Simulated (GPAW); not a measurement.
# SiC (Moissanite): changed settings of a GW run in GPAW

A base run on SiC (Moissanite), then changed inputs.

Main program and level: GPAW 26.7.0; PBE and many-body steps on it, plane waves.

## (1) Set-up

The structure is hexagonal, space group P6_3mc (No. 186). Conventional cell: a = 3.076 Å, b = 3.076 Å, c = 5.048 Å, α = 90.00°, β = 90.00°, γ = 120.00°. Nearest to Si lie 4 C at 1.87 to 1.94 Å. C has 4 Si at 1.87 to 1.94 Å nearest. Farther neighbours are not listed.

Structure file:

```xyz
4
Lattice="3.0760 0.0000 0.0000 -1.5380 2.6639 0.0000 0.0000 0.0000 5.0480" Properties=species:S:1:pos:R:3 pbc="T T T"
Si    0.0000    1.7759    0.0000
Si    1.5380    0.8880    2.5240
C     0.0000    1.7759    1.9435
C     1.5380    0.8880    4.4675
```

The cell and positions come from the Crystallography Open Database and are kept as given unless a step says otherwise.

## (2) Base

This step: GPAW 26.7.0; G0W0 on PBE, plane waves, PAW.

G0W0 replaces the xc potential by the self-energy, built once from these orbitals. Only a window of levels is corrected, while the sums run over the empty bands that the input names.

Input file run.py:

```python
import json
import numpy as np
from gpaw.mpi import world
from gpaw.response.g0w0 import G0W0

gw = G0W0('full.gpw',
    filename='gw',
    kpts=[0, 4, 7],
    bands=(6, 10),
    ecut=100,
    nbands=93,
    integrate_gamma='WS',
    mpa={'npoles': 4, 'wrange': [0, 40], 'varpi': 20.0, 'eta0': 0.01, 'eta_rest': 1.0, 'alpha': 1})
gw.calculate()
res = {mode: {k: v for k, v in r.items() if k != 'sigma_eskwn'}
       for mode, r in gw.all_results.items()}

if world.rank == 0:
    with open('result.json', 'w') as f:
        json.dump(res, f, default=lambda x: x.tolist())
```

Started as:

```bash
$ mpirun -n 4 gpaw python run.py
```

Numbers of over 12 decimals in the logs are rounded to 6 here.

The log of the run:

```text
Using integrator: PointIntegrator
FrequencyGridDescriptor(from 0.000+0.010j to 40.000+20.000j eV, 8 points)
Nonperiodic BCs:  [False False False]
Using integrator: PointIntegrator
FrequencyGridDescriptor(from 0.000+0.010j to 40.000+20.000j eV, 8 points)
Nonperiodic BCs:  [False False False]
  ___  _ _ _
 |   || | | |
 | | || | | |
 |__ ||_____|
 |___|

BZ k-points: Symmetries present (total): 6

  [... matrices ...]
36 k-points: 3 x 3 x 4 Monkhorst-Pack grid + [0.000000,0.000000,1/8]
10 k-points in the irreducible part of the Brillouin zone
       k-points in crystal coordinates                weights
   0:     0.00000000    0.00000000    0.00000000          1/36
   1:     0.00000000    0.00000000    0.25000000          2/36
   2:     0.00000000    0.00000000    0.50000000          1/36
   3:     0.33333333    0.00000000   -0.25000000          6/36
   4:     0.33333333    0.00000000    0.00000000          6/36
   5:     0.33333333    0.00000000    0.25000000          6/36
   6:     0.33333333    0.00000000    0.50000000          6/36
   7:     0.33333333    0.33333333    0.00000000          2/36
   8:     0.33333333    0.33333333    0.25000000          4/36
   9:     0.33333333    0.33333333    0.50000000          2/36

Distributing spins, k-points and bands (1 x 3 x 4) over 4 processes
Number of blocks: 1

Quasi particle states:
k-points (IBZ indices): [0, 4, 7]
Band range: (6, 10)
  [... matrices ...]
Computational parameters:
Plane wave cut-off: 100 eV
Number of bands: 93
Coulomb cutoff: None
Broadening: 0.1 eV

fxc modes: GW
Kernel: RPA
Using multipole approximation:
  Number of poles: 4
  Energy range: Re(E[-1]) = 1.470 Hartree
  Imaginary range: Im(E[-1]) = 0.735 Hartree
  Imaginary shift: Im(E[1]) = 0.037 Hartree
  Imaginary Origin shift: Im(E[0])= 0.000 Hartree
Summing all q:

Calculating screened Coulomb potential
No Coulomb truncation
FrequencyGridDescriptor(from 0.000+0.010j to 40.000+20.000j eV, 8 points)
Removing empty qpoint cache files...

Calculating chi0 body with:
    Ground state adapter containing:
    Number of spins: 1
    Number of kpoints: 36
    Number of irreducible kpoints: 10
    Number of completely occupied states: 8
    Number of partially occupied states: 8
    Occupied states memory: 1.1865234375 M / cpu

    Linear response parametrization:
    q_c: [0.0, 0.0, 0.0]
    Number of frequency points: 8
    Planewave cutoff: 100.0
    Number of bands: 93
    Number of planewaves: 99
    Broadening (eta): 1e-06
    comm.size: 4
    kncomm.size: 4
    blockcomm.size: 1

    Memory estimate of potentially large arrays:
        chi0_wGG: 1.196411 M / cpu
Integrating chi0 body.

Symmetries of q_c:
    Direct symmetries (Uq -> q): 6
    Indirect symmetries (TUq -> q): 6
In total 12 allowed symmetries.

  [... matrices ...]
10 groups of equivalent kpoints. 72.222222% reduction.

Integral kind: response function
Integrating chi0 head and wings.

Symmetries of q_c:
    Direct symmetries (Uq -> q): 6
    Indirect symmetries (TUq -> q): 6
In total 12 allowed symmetries.

  [... matrices ...]
10 groups of equivalent kpoints. 72.222222% reduction.

Integral kind: response function wings

Calculating chi0 body with:
    Ground state adapter containing:
    Number of spins: 1
    Number of kpoints: 36
    Number of irreducible kpoints: 10
    Number of completely occupied states: 8
    Number of partially occupied states: 8
    Occupied states memory: 1.1865234375 M / cpu

[... the further q-points ...]

Results:
f:      Occupation numbers
eps:     KS-eigenvalues [eV]
vxc:     KS vxc [eV]
exx:     Exact exchange [eV]
sigma:   Self-energies [eV]
dsigma:  Self-energy derivatives
Z:       Renormalization factors
qp:      QP-energies [eV]

k-point 0 (0): (0.000, 0.000, 0.000)                GW
band       f     eps     vxc     exx   sigma  dsigma       Z      qp
                                                                   GW
   6   1.000   8.277 -15.877 -18.814   2.484  -0.259   0.794   7.918
   7   1.000   8.553 -15.646 -17.910   1.945  -0.253   0.798   8.299
   8   0.000  13.177 -14.569  -8.931  -4.704  -0.243   0.805  13.929
   9   0.000  14.598 -15.027  -9.280  -4.844  -0.260   0.794  15.315

k-point 1 (4): (0.333, 0.000, 0.000)                GW
band       f     eps     vxc     exx   sigma  dsigma       Z      qp
                                                                   GW
   6   1.000   6.784 -14.755 -17.593   2.279  -0.261   0.793   6.341
   7   1.000   7.349 -15.764 -18.998   2.660  -0.264   0.791   6.895
[...]
k-point 2 (7): (0.333, 0.333, 0.000)                GW
band       f     eps     vxc     exx   sigma  dsigma       Z      qp
                                                                   GW
[...]
7   1.000   4.509 -14.087 -17.923   3.021  -0.287   0.777   3.876
   8   0.000  10.868 -10.466  -5.991  -4.071  -0.212   0.825  11.201
   9   0.000  16.524 -12.859  -6.885  -5.042  -0.264   0.791  17.262
```

The job ended after 24 s (4 MPI ranks of Arm Neoverse V1, shared host; peak memory 0.99 GiB).

This step gave:

```yaml
g0w0_gap_on_the_points_computed: 2.902 eV
least_direct_g0w0_gap_on_the_computed_points: 5.384 eV
z_at_the_valence_top: 0.7981
z_at_the_conduction_bottom: 0.8253
starting_gap_on_the_mesh: 2.315 eV
k_of_the_valence_top: 0, 0, 0
k_of_the_conduction_bottom: 0.3333, 0.3333, 0
```

The gap on the mesh goes from 2.31 eV to 2.90 eV, a correction of +0.59 eV.

## (3) Number of poles

Edit run.py of step 2 so:

```diff
@@ -12,3 +12,3 @@
     integrate_gamma='WS',
-    mpa={'npoles': 4, 'wrange': [0, 40], 'varpi': 20.0, 'eta0': 0.01, 'eta_rest': 1.0, 'alpha': 1})
+    mpa={'npoles': 3, 'wrange': [0, 60], 'varpi': 20.0, 'eta0': 0.01, 'eta_rest': 1.0, 'alpha': 1})
 gw.calculate()
```

Started as:

```bash
$ mpirun -n 4 gpaw python run.py
```

The log of the run:

```text
Using integrator: PointIntegrator
FrequencyGridDescriptor(from 0.000+0.010j to 60.000+20.000j eV, 6 points)
Nonperiodic BCs:  [False False False]
Using integrator: PointIntegrator
FrequencyGridDescriptor(from 0.000+0.010j to 60.000+20.000j eV, 6 points)
Nonperiodic BCs:  [False False False]
  ___  _ _ _
 |   || | | |
 | | || | | |
 |__ ||_____|
 |___|

BZ k-points: Symmetries present (total): 6

  [... matrices ...]
36 k-points: 3 x 3 x 4 Monkhorst-Pack grid + [0.000000,0.000000,1/8]
10 k-points in the irreducible part of the Brillouin zone
       k-points in crystal coordinates                weights
   0:     0.00000000    0.00000000    0.00000000          1/36
   1:     0.00000000    0.00000000    0.25000000          2/36
   2:     0.00000000    0.00000000    0.50000000          1/36
[...]
8:     0.33333333    0.33333333    0.25000000          4/36
   9:     0.33333333    0.33333333    0.50000000          2/36

Distributing spins, k-points and bands (1 x 3 x 4) over 4 processes
Number of blocks: 1

Quasi particle states:
k-points (IBZ indices): [0, 4, 7]
Band range: (6, 10)
  [... matrices ...]
Computational parameters:
Plane wave cut-off: 100 eV
Number of bands: 93
Coulomb cutoff: None
Broadening: 0.1 eV

fxc modes: GW
Kernel: RPA
Using multipole approximation:
  Number of poles: 3
  Energy range: Re(E[-1]) = 2.205 Hartree
  Imaginary range: Im(E[-1]) = 0.735 Hartree
  Imaginary shift: Im(E[1]) = 0.037 Hartree
  Imaginary Origin shift: Im(E[0])= 0.000 Hartree
Summing all q:

Calculating screened Coulomb potential
No Coulomb truncation
FrequencyGridDescriptor(from 0.000+0.010j to 60.000+20.000j eV, 6 points)
Removing empty qpoint cache files...

Calculating chi0 body with:
    Ground state adapter containing:
    Number of spins: 1
[...]
Memory estimate of potentially large arrays:
        chi0_wGG: 0.897308 M / cpu
Integrating chi0 body.

Symmetries of q_c:
    Direct symmetries (Uq -> q): 6
    Indirect symmetries (TUq -> q): 6
In total 12 allowed symmetries.

  [... matrices ...]
10 groups of equivalent kpoints. 72.222222% reduction.

Integral kind: response function
Integrating chi0 head and wings.

Symmetries of q_c:
    Direct symmetries (Uq -> q): 6
    Indirect symmetries (TUq -> q): 6
In total 12 allowed symmetries.

  [... matrices ...]
10 groups of equivalent kpoints. 72.222222% reduction.

Integral kind: response function wings

Calculating chi0 body with:
    Ground state adapter containing:
    Number of spins: 1
    Number of kpoints: 36
    Number of irreducible kpoints: 10
    Number of completely occupied states: 8
    Number of partially occupied states: 8
    Occupied states memory: 1.1865234375 M / cpu

[... the further q-points ...]

Results:
f:      Occupation numbers
eps:     KS-eigenvalues [eV]
vxc:     KS vxc [eV]
exx:     Exact exchange [eV]
sigma:   Self-energies [eV]
dsigma:  Self-energy derivatives
Z:       Renormalization factors
qp:      QP-energies [eV]

k-point 0 (0): (0.000, 0.000, 0.000)                GW
band       f     eps     vxc     exx   sigma  dsigma       Z      qp
                                                                   GW
   6   1.000   8.277 -15.877 -18.814   2.456  -0.252   0.798   7.893
   7   1.000   8.553 -15.646 -17.910   1.919  -0.247   0.802   8.276
   8   0.000  13.177 -14.569  -8.931  -4.705  -0.235   0.810  13.933
[...]
k-point 1 (4): (0.333, 0.000, 0.000)                GW
band       f     eps     vxc     exx   sigma  dsigma       Z      qp
                                                                   GW
[...]
k-point 2 (7): (0.333, 0.333, 0.000)                GW
band       f     eps     vxc     exx   sigma  dsigma       Z      qp
                                                                   GW
[...]
8   0.000  10.868 -10.466  -5.991  -4.078  -0.205   0.830  11.197
   9   0.000  16.524 -12.859  -6.885  -5.027  -0.248   0.801  17.283
```

Wall time 22 s (4 MPI ranks); peak memory 0.99 GiB.

Numbers from this step:

```
G0W0 gap on the points computed              : 2.921 eV
least direct G0W0 gap on the computed points : 5.411 eV
Z at the valence top                         : 0.8018
Z at the conduction bottom                   : 0.8298
starting gap on the mesh                     : 2.315 eV
k of the valence top                         : 0, 0, 0
k of the conduction bottom                   : 0.3333, 0.3333, 0
```

Against G0W0 in GPAW (3×3×4 mesh, 93 bands, screening to 100 eV, multipole), the gap moves by +0.019 eV.

## (4) The runs together

Times are wall times on 4 MPI ranks of Arm Neoverse V1, shared host, good to a factor of about two.

| run | mesh | bands | screening cutoff (eV) | DFT gap (eV) | gap on the mesh (eV) | direct (eV) | time |
| --- | --- | --- | --- | --- | --- | --- | --- |
| base | 3×3×4 | 93 | 100 | 2.315 | 2.902 | 5.384 | 24 s |
| number of poles | 3×3×4 | 93 | 100 | 2.315 | 2.921 | 5.411 | 22 s |

## (5) Results

| Item | Value |
| --- | --- |
| base | 2.902 eV |
| number of poles | 2.921 eV |
| known limits | not at the basis limit; coarse k mesh |

In words: Number of poles: +0.019 eV against base. Bands and cutoff are finite, so the gap is not at the basis limit. The miss can reach some tenths of an eV and take either sign; the mesh is an error of its own. These stock PAW sets were not made for GW. In the G0W0 runs levels were corrected at 3 k points alone, so a gap called «on the mesh» is the least over those, and an edge elsewhere would be missed. The 3×3×4 mesh is coarse for this cell, which bears on the long-range parts of exchange and screening.

[Paths, hosts, dates, memory and timing lines, banners, echoed tables and standing remarks are left out of the program output.]

[Logs are printed without paths, hosts, clocks, repeated set-up lines and the standing remarks that a program may print on its own settings, such as how far it seeks lower states.]

[Runs of the session that timed out or met a known fault of the program may be left out.]

[Hosts, paths, dates, database ids (printed as entryN), source tags and the programs' standing remarks are cut or masked in the printed files.]
